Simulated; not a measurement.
**Ga_i (6-fold void) in AlGaN2 (P3m1), charge +1**

One charge state (+1) of a self-interstitial in AlGaN2 (P3m1), run in a cell of 72 host atoms with 1 Ga put in.

Main program and level: unnamed code; plane-wave PAW DFT, PBEsol; relaxation and single points of a defect supercell at fixed charge in a uniform background.

### 1. Starting point

The cell holds 73 atoms: 18 Al, 19 Ga and 36 N. Cell: a = 9.440 Å, b = 9.440 Å, c = 10.193 Å, α = 90.0°, β = 90.0°, γ = 120.0°. It derives from AlGaN2 (space group P3m1). Nearest the centre at fractional (0.111, 0.222, 0.152): Ga73 at 0.00 Å, N51 at 2.06 Å, N3 at 2.06 Å, N11 at 2.06 Å, Ga50 at 2.07 Å, Ga2 at 2.07 Å, Ga10 at 2.07 Å, Al5 at 2.39 Å. The cell carries charge +1.

As a file:

```xyz
73
Lattice="9.4401 0.0000 0.0000 -4.7200 8.1753 0.0000 0.0000 0.0000 10.1926" Properties=species:S:1:pos:R:3 pbc="T T T"
Al    0.0000    0.0000    5.0939
Ga    1.5733    0.9084    2.5339
N     1.5733    0.9084    0.5736
N     0.0000    0.0000    3.1959
Al    0.0000    0.0000   10.1902
Ga    1.5733    0.9084    7.6302
N     1.5733    0.9084    5.6700
N     0.0000    0.0000    8.2923
Al   -1.5733    2.7251    5.0939
Ga    0.0000    3.6335    2.5339
N     0.0000    3.6335    0.5736
N    -1.5733    2.7251    3.1959
Al   -1.5733    2.7251   10.1902
Ga    0.0000    3.6335    7.6302
N     0.0000    3.6335    5.6700
N    -1.5733    2.7251    8.2923
Al   -3.1467    5.4502    5.0939
Ga   -1.5733    6.3586    2.5339
N    -1.5733    6.3586    0.5736
N    -3.1467    5.4502    3.1959
Al   -3.1467    5.4502   10.1902
Ga   -1.5733    6.3586    7.6302
N    -1.5733    6.3586    5.6700
N    -3.1467    5.4502    8.2923
Al    3.1467    0.0000    5.0939
Ga    4.7200    0.9084    2.5339
N     4.7200    0.9084    0.5736
N     3.1467    0.0000    3.1959
Al    3.1467    0.0000   10.1902
Ga    4.7200    0.9084    7.6302
N     4.7200    0.9084    5.6700
N     3.1467    0.0000    8.2923
Al    1.5733    2.7251    5.0939
Ga    3.1467    3.6335    2.5339
N     3.1467    3.6335    0.5736
N     1.5733    2.7251    3.1959
Al    1.5733    2.7251   10.1902
Ga    3.1467    3.6335    7.6302
N     3.1467    3.6335    5.6700
N     1.5733    2.7251    8.2923
Al    0.0000    5.4502    5.0939
Ga    1.5733    6.3586    2.5339
N     1.5733    6.3586    0.5736
N     0.0000    5.4502    3.1959
Al    0.0000    5.4502   10.1902
Ga    1.5733    6.3586    7.6302
N     1.5733    6.3586    5.6700
N     0.0000    5.4502    8.2923
Al    6.2934    0.0000    5.0939
Ga    7.8667    0.9084    2.5339
N     7.8667    0.9084    0.5736
N     6.2934    0.0000    3.1959
Al    6.2934    0.0000   10.1902
Ga    7.8667    0.9084    7.6302
N     7.8667    0.9084    5.6700
N     6.2934    0.0000    8.2923
Al    4.7200    2.7251    5.0939
Ga    6.2934    3.6335    2.5339
N     6.2934    3.6335    0.5736
N     4.7200    2.7251    3.1959
Al    4.7200    2.7251   10.1902
Ga    6.2934    3.6335    7.6302
N     6.2934    3.6335    5.6700
N     4.7200    2.7251    8.2923
Al    3.1467    5.4502    5.0939
Ga    4.7200    6.3586    2.5339
N     4.7200    6.3586    0.5736
N     3.1467    5.4502    3.1959
Al    3.1467    5.4502   10.1902
Ga    4.7200    6.3586    7.6302
N     4.7200    6.3586    5.6700
N     3.1467    5.4502    8.2923
Ga    0.0000    1.8167    1.5518
```

Known beforehand: the electronic dielectric constant, (5.11, 5.11, 5.28), and the static one, (9.11, 9.11, 10.27), from a response run on this crystal (DFPT, PBEsol) at that run's own cell.

The cell's shortest repeat is 9.4 Å.

### 2. Relaxing the atoms, PBEsol

Random displacements of about 0.05 Å break the site symmetry at the start, so that the relaxation can reach a distorted minimum if there is one. Forces are taken at one point at (¼, ¼, ¼). The cell holds 1 electron fewer than the neutral one, with a uniform background that keeps it neutral on the whole.

qp1.relax/input.yaml

```yaml
crystal:
  lattice:
    - [3.14668549, 0.0, 0.0]
    - [-1.57334275, 2.72510957, 0.0]
    - [0.0, 0.0, 5.09631801]
  atoms:
    - { symbol: Al, position: [0.0, 0.0, 0.99952902] }
    - { symbol: Ga, position: [0.66666667, 0.33333333, 0.4972043] }
    - { symbol: "N", position: [0.66666667, 0.33333333, 0.11255905] }
    - { symbol: "N", position: [0.0, 0.0, 0.62710764] }
  supercell: [3, 3, 2]
  defects:
    - { interstitial: { symbol: Ga, position: [0.111111, 0.222222, 0.152244] } }
total_charge: 1
basis:
  ecutwfc: 420
  xc_grid: 2
hamiltonian:
  xc: pbesol
kpoints:
  mp_grid: { grid: [1, 1, 1], shift: [0.25, 0.25, 0.25] }
scf:
  occupations: { method: fixed }
  max_iter: 80
output:
  forces: true
  charged_corrections: { epsilon: [5.11, 5.11, 5.28], static_epsilon: [9.11, 9.11, 10.27] }
relax:
  f_tol: 0.02
  max_steps: 80
  random_displacement: { amplitude: 0.05, seed: 457 }
checkpoint:
  write: "../qp1.relax.run"
  compress: false
  write_wavefunctions: true
  write_every: 100000
```

Command:

```console
$ dft run input.yaml --threads 4 --pin off --max-ram 7536MiB --backend cpu --events-out ev --progress --plain --runs-dir out
```

Numbers of over 12 decimals in the logs are rounded to 6 here.

What it wrote:

```text
[... repeated set-up lines and file paths are left out, and long positions are rounded to six places ...]
Engine: dft, aarch64-unknown-linux-gnu
Pseudopotentials: kind: paw
Pseudopotential: Al, paw, valence charge 3, recommended cutoff 420 eV (normal), Al.paw
Pseudopotential: Ga, paw, valence charge 13, recommended cutoff 420 eV (normal), Ga.paw
Pseudopotential: N, paw, valence charge 5, recommended cutoff 420 eV (normal), N.paw
Functional definition: PBEsol
  exchange = pbesol_x
  correlation = pbesol_c
Crystal: 73 atoms, lattice volume = 786.622 Å³
Basis set: ecut = 420 eV, 15335 PW (Γ), exchange–correlation on 128×128×144 points (8 copies of the dense FFT grid, shifted against one another)
Bands: 313, of which v1, the nominal top of the filled ones, is band 240 counted from 1 (239 counted from 0)
Symmetry: 1 space group operations
k-points: 1
Non-local potential: Al, projectors of the file, l = 0: 2, l = 1: 2, l = 2: 1
Non-local potential: Ga, projectors of the file, l = 0: 2, l = 1: 2, l = 2: 3, l = 3: 1
Non-local potential: N, projectors of the file, l = 0: 2, l = 1: 2, l = 2: 1
PAW form: soft (Blöchl's): semilocal exchange-correlation on the pseudo side does not see the compensation charge
PAW frozen core: Al, regenerated for the run's functional, and the local potential with it (the file was generated under x = pbe(κ = 0.804, μ = 0.219515), c = pbe(β = 0.066725))
PAW frozen core: Ga, regenerated for the run's functional, and the local potential with it (the file was generated under x = pbe(κ = 0.804, μ = 0.219515), c = pbe(β = 0.066725))
PAW frozen core: N, regenerated for the run's functional, and the local potential with it (the file was generated under x = pbe(κ = 0.804, μ = 0.219515), c = pbe(β = 0.066725))
PAW one-centre angular grid: Al, 110 points (default); XC on 64 Gauss nodes
PAW one-centre angular grid: Ga, 590 points (default); XC on 64 Gauss nodes
PAW one-centre angular grid: N, 110 points (default); XC on 64 Gauss nodes
Initial density: superposition of atomic densities (neutral atoms scaled as one to the charged cell's electrons: chi_scale 0, normalization atom), corrected by the library's trained network
Initial wavefunctions: pseudopotential atomic-orbital guess
Functional: x = pbesol(κ = 0.804, μ = 0.123457), c = pbesol(β = 0.046)
SCF iter   1: F=—  HF=-94261.501235 eV  |F-HF|=—  |Δ(HF+E_count)|=         —  Δρ=1.35e-2  dr2=2.13e0  ethr=1.77e-3  ⟨swp⟩=5.0  Hψ=1035  notcnv=0  defer=71
preconditioner: auto → Resta (q_TF=auto, 2.513 Å⁻¹)  ε∞=4.4  [insulator: Δε(μ)=2.052 eV  Ē_g=15.797 eV  n_scr=212 (ndim 8)  ℏωp=29.0 eV  f_vac=0.000  ε∞_Penn≈4.4]
SCF iter   2: F=—  HF=-94260.952959 eV  |F-HF|=—  |Δ(HF+E_count)|=   5.48e-1  Δρ=4.02e-3  dr2=1.72e-1  ethr=4.43e-4  ⟨swp⟩=2.0  Hψ=410  notcnv=0  defer=71
SCF iter   3: F=—  HF=-94260.898057 eV  |F-HF|=—  |Δ(HF+E_count)|=   5.49e-2  Δρ=1.94e-3  dr2=4.66e-2  ethr=3.58e-5  ⟨swp⟩=3.0  Hψ=487  notcnv=0  defer=71
SCF iter   4: F=—  HF=-94260.885303 eV  |F-HF|=—  |Δ(HF+E_count)|=   1.28e-2  Δρ=7.58e-4  dr2=4.66e-3  ethr=9.70e-6  ⟨swp⟩=3.0  Hψ=487  notcnv=0  defer=71
SCF iter   5: F=—  HF=-94260.883939 eV  |F-HF|=—  |Δ(HF+E_count)|=   1.36e-3  Δρ=2.58e-4  dr2=7.01e-4  ethr=9.70e-7  ⟨swp⟩=2.0  Hψ=561  notcnv=0  defer=71
SCF iter   6: F=—  HF=-94260.883656 eV  |F-HF|=—  |Δ(HF+E_count)|=   2.83e-4  Δρ=9.54e-5  dr2=9.13e-5  ethr=1.46e-7  ⟨swp⟩=2.0  Hψ=484  notcnv=0  defer=71
SCF iter   7: F=—  HF=-94260.883639 eV  |F-HF|=—  |Δ(HF+E_count)|=   1.68e-5  Δρ=4.57e-5  dr2=1.59e-5  ethr=1.90e-8  ⟨swp⟩=2.0  Hψ=484  notcnv=0  defer=71
SCF iter   8: F=-94260.883638 eV  HF=-94260.883638 eV  |F-HF|=8.62e-7  |Δ(HF+E_count)|=   3.98e-7  Δρ=1.49e-5  dr2=1.81e-6  ethr=2.08e-9  ⟨swp⟩=4.0  Hψ=1036  notcnv=0
SCF 1 converged in 8 iterations: F = -94260.883638 eV  dr2 = 1.81e-6
  greatest PAW one-centre occupation: 0.997 electrons in one spin orbital (limit 2), on the Ga atom at site 72 (counted from 0), in its partial waves of l = 2
relax step   1: F+E_penalty+E_count = -94260.88363750 eV  Δ(F+E_penalty+E_count) = +0.000e0 eV  max|allowed force component| = 4.329e0 eV/Å  Δτ_max = 0.0000 Å  (8 SCF iters, dr2 threshold 1.00e-5 eV, accepted)
[... the SCF cycles and remarks between the steps are left out from here to the last step ...]
relax step   2: F+E_penalty+E_count = -94264.14089633 eV  Δ(F+E_penalty+E_count) = -3.257e0 eV  max|allowed force component| = 1.879e0 eV/Å  Δτ_max = 0.1133 Å  (7 SCF iters, dr2 threshold 1.00e-4 eV, accepted)
relax step   3: F+E_penalty+E_count = -94265.56447661 eV  Δ(F+E_penalty+E_count) = -1.424e0 eV  max|allowed force component| = 1.831e0 eV/Å  Δτ_max = 0.2000 Å  (7 SCF iters, dr2 threshold 1.00e-4 eV, accepted)
relax step   4: F+E_penalty+E_count = -94265.69417228 eV  Δ(F+E_penalty+E_count) = -1.297e-1 eV  max|allowed force component| = 1.217e0 eV/Å  Δτ_max = 0.2000 Å  (7 SCF iters, dr2 threshold 1.00e-4 eV, accepted)
relax step   5: F+E_penalty+E_count = -94265.88288731 eV  Δ(F+E_penalty+E_count) = -1.887e-1 eV  max|allowed force component| = 4.342e-1 eV/Å  Δτ_max = 0.2000 Å  (7 SCF iters, dr2 threshold 1.00e-4 eV, accepted)
relax step   6: F+E_penalty+E_count = -94265.92870508 eV  Δ(F+E_penalty+E_count) = -4.582e-2 eV  max|allowed force component| = 3.260e-1 eV/Å  Δτ_max = 0.1169 Å  (6 SCF iters, dr2 threshold 2.40e-5 eV, accepted)
relax step   7: F+E_penalty+E_count = -94265.96223164 eV  Δ(F+E_penalty+E_count) = -3.353e-2 eV  max|allowed force component| = 1.204e-1 eV/Å  Δτ_max = 0.0428 Å  (6 SCF iters, dr2 threshold 1.35e-5 eV, accepted)
relax step   8: F+E_penalty+E_count = -94265.96515699 eV  Δ(F+E_penalty+E_count) = -2.925e-3 eV  max|allowed force component| = 5.624e-2 eV/Å  Δτ_max = 0.0131 Å  (6 SCF iters, dr2 threshold 1.98e-6 eV, accepted)
relax step   9: F+E_penalty+E_count = -94265.96557709 eV  Δ(F+E_penalty+E_count) = -4.201e-4 eV  max|allowed force component| = 4.773e-2 eV/Å  Δτ_max = 0.0107 Å  (6 SCF iters, dr2 threshold 4.32e-7 eV, accepted)
relax step  10: F+E_penalty+E_count = -94265.96606889 eV  Δ(F+E_penalty+E_count) = -4.918e-4 eV  max|allowed force component| = 2.135e-2 eV/Å  Δτ_max = 0.0084 Å  (6 SCF iters, dr2 threshold 4.97e-7 eV, accepted)
SCF iter   1: F=—  HF=-94265.965758 eV  |F-HF|=—  |Δ(HF+E_count)|=         —  Δρ=2.65e-4  dr2=3.32e-4  ethr=7.02e-7  ⟨swp⟩=4.0  Hψ=628  notcnv=0  defer=71
SCF iter   2: F=—  HF=-94265.965682 eV  |F-HF|=—  |Δ(HF+E_count)|=   7.59e-5  Δρ=1.40e-4  dr2=9.84e-5  ethr=6.91e-8  ⟨swp⟩=1.0  Hψ=321  notcnv=0  defer=68
SCF iter   3: F=—  HF=-94265.966332 eV  |F-HF|=—  |Δ(HF+E_count)|=   6.49e-4  Δρ=3.19e-5  dr2=8.41e-6  ethr=2.05e-8  ⟨swp⟩=2.0  Hψ=466  notcnv=0  defer=68
SCF iter   4: F=—  HF=-94265.966330 eV  |F-HF|=—  |Δ(HF+E_count)|=   1.72e-6  Δρ=1.09e-5  dr2=7.28e-7  ethr=1.75e-9  ⟨swp⟩=2.0  Hψ=485  notcnv=0  defer=68
SCF iter   5: F=-94265.966330 eV  HF=-94265.966330 eV  |F-HF|=4.16e-8  |Δ(HF+E_count)|=   9.36e-8  Δρ=2.98e-6  dr2=6.27e-8  ethr=2.08e-11  ⟨swp⟩=4.0  Hψ=1018  notcnv=0
SCF 11 converged in 5 iterations: F = -94265.966330 eV  dr2 = 6.27e-8
relax step  11: F+E_penalty+E_count = -94265.96632985 eV  Δ(F+E_penalty+E_count) = -2.610e-4 eV  max|allowed force component| = 5.554e-3 eV/Å  Δτ_max = 0.0034 Å  (5 SCF iters, accepted)
NSCF: frozen V_eff on 1 k-points
the band table was solved once a step of the walk had ended and its energy, with any forces and stress, was formed, with the checks that follow a solve (1366 applications of the Hamiltonian). They found nothing against the state; [...]
SCF converged after 5 iterations
Free energy (F): -94265.966330 eV
Harris-Foulkes:  -94265.966330 eV  (|F-HF|=4.16e-8)
Internal energy: -94265.966330 eV  (E = F + TS)
E sigma→0 (E₀):  -94265.966330 eV
Fermi energy:    10.515083 eV
--- Per-component energies (eV) ---
  E_band       = 67.724020
  E_kinetic    = 7421.626381
  E_local      = -47956.404056  (includes V_loc(G=0)·N_el)
  E_nonlocal   = 9986.129043
  E_hartree    = 21853.258085
  E_xc         = -4181.766624
  E_vxc        = -4404.950703  (∫ρ·V_xc dr)
  E_paw        = -49708.703066  (= ΣΔE_a)
  E_vpaw       = -8685.195046  (= ΣTr[D̂ρ^β])
  E_aug_tail   = 0.001933  (compensation charges beyond the density's cutoff)
  E_ewald      = -31697.860665
  E_core_change = 17.752639  (= ΣΔE_core)
  E_smearing   = -0.000000  (= −TS)
  E_closure    = 0.000000  (closes the sum)
  E_deformation_potential = 17.999732  (in the stress; not in F)
  Σ components = -94265.966330   (vs F -94265.966330, Δ=0.00e0)
--- Forces (eV/Å), atoms counted from 1 ---
  atom   1  Al     0.00041101     0.00029666     0.00060393
  atom   2  Ga    -0.00148619     0.00020936    -0.00110067
  atom   3  N     -0.00129330     0.00047352    -0.00125557
  [... 1 atom left out ...]
  atom   5  Al    -0.00171566     0.00206017     0.00142319
  [... 4 atoms left out ...]
  atom  10  Ga    -0.00287133     0.00319907     0.00555338
  atom  11  N      0.00076156    -0.00280453     0.00407350
  [... 1 atom left out ...]
  atom  13  Al     0.00030127    -0.00283630     0.00126898
  [... 23 atoms left out ...]
  atom  37  Al     0.00006673    -0.00202004    -0.00045895
  [... 12 atoms left out ...]
  atom  50  Ga    -0.00001531     0.00109506    -0.00489440
  atom  51  N     -0.00103230    -0.00314231    -0.00225375
  [... 21 atoms left out ...]
  atom  73  Ga     0.00226489     0.00317132    -0.00112106
  max |Σ_I F_I| component: 1.47e-4 eV/Å
--- Charged-cell corrections in eV (Makov–Payne, q = +1.000 e, ε = [9.110, 9.110, 10.270]) ---
  F (periodic)     = -94265.966330  (uncorrected; the corrections below are reported, never added to it)
  E_corr1          = +0.234677  (monopole, q²α_M/2ε̄L, of the cell on which ε is isotropic)
  F Makov-Payne    = -94265.731653  (F + E_corr1; no measured alignment; for a localised charge, not one spread in a band: unchecked)
  no potential alignment in this run, which stands beside a crystal: run the host's input off dft write-host-input, and read the two finished runs by dft place-levels (neither reads a slab, a wire or a sheet, whose cell leaves a vacuum)
--- Band table (eV) ---
  k-point 0: bands = ["-6.8518", "-6.5895", "-6.5380", "-6.4946", [... 305 left out ...] "17.8878", "17.9787", "18.0256", "18.0489"]
--- Relaxed structure (11 steps of the walk, 11 accepted, 0 SCFs on fresh bases) ---
  F+E_penalty+E_count = -94265.96632985 eV   max|allowed force component| = 5.554e-3 eV/Å
  atoms:
    - { symbol: Al, position: [-0.001071, -0.003055, 0.502628] }
    - { symbol: Ga, position: [0.225950, 0.109186, 0.264153] }
    - { symbol: N, position: [0.224332, 0.120211, 0.053587] }
    [... 1 atom left out ...]
    - { symbol: Al, position: [-0.003162, -0.006950, 0.994327] }
    [... 4 atoms left out ...]
    - { symbol: Ga, position: [0.215612, 0.432727, 0.312362] }
    - { symbol: N, position: [0.220635, 0.439698, 0.001267] }
    [... 1 atom left out ...]
    - { symbol: Al, position: [-0.011786, 0.341317, 0.972589] }
    [... 23 atoms left out ...]
    - { symbol: Al, position: [0.354360, 0.341886, 0.972340] }
    [... 12 atoms left out ...]
    - { symbol: Ga, position: [0.883038, 0.108789, 0.263532] }
    - { symbol: N, position: [0.896499, 0.119343, 0.053064] }
    [... 21 atoms left out ...]
    - { symbol: Ga, position: [0.136903, 0.272842, 0.131132] }
```

Wall time 2.2 min (4 threads of Arm Neoverse V1, shared host); peak memory 1.7 GiB.

Step by step:

```
step  energy less that of the first step (eV)  largest force component (eV/Å)
   1                                   0.0000                          4.3286
   2                                  -3.2573                          1.8792
   3                                  -4.6808                          1.8311
   4                                  -4.8105                          1.2174
   5                                  -4.9992                          0.4342
   6                                  -5.0451                          0.3260
   7                                  -5.0786                          0.1204
   8                                  -5.0815                          0.0562
   9                                  -5.0819                          0.0477
  10                                  -5.0824                          0.0214
  11                                  -5.0827                          0.0056
```

The atoms that moved most (Å, from the sites as typed, ahead of the random displacement, the mean shift of all atoms taken out):

```
atom      dx      dy      dz  length
Ga10  -0.010  -0.097   0.648   0.655
 N11   0.005  -0.040  -0.563   0.564
Ga73   0.002   0.413  -0.217   0.466
Al37   0.156   0.069  -0.282   0.329
Al13  -0.151   0.064  -0.279   0.324
 N12  -0.180  -0.058   0.236   0.303
 N36   0.166  -0.047   0.234   0.291
 N16  -0.069  -0.013  -0.211   0.223
```

The largest force component ends at 0.0056 eV/Å, within the tolerance of 0.02 eV/Å. The energy fell by 5.08 eV, counted from the randomly displaced start.

Neighbours of Ga73 at the end:

```
atom  distance (Å)
 N11         1.901
  N3         2.138
 N51         2.144
Ga10         2.263
Al13         2.430
Al37         2.433
 Ga2         2.496
Ga50         2.500
```

(Part 1 of 2 ends here.)

[Logs are printed without paths, hosts, clocks, repeated set-up lines and the standing remarks that a program may print on its own settings, such as how far it seeks lower states.]

[Hosts, paths, dates, database ids (printed as entryN), source tags and the programs' standing remarks are cut or masked in the printed files.]

[A defect's name tells the site on which it was built; relaxed atoms can leave that site.]

[For some hosts the program warned that the k-mesh of the response run may be too coarse for force constants and the static dielectric constant; such warnings are not shown here.]
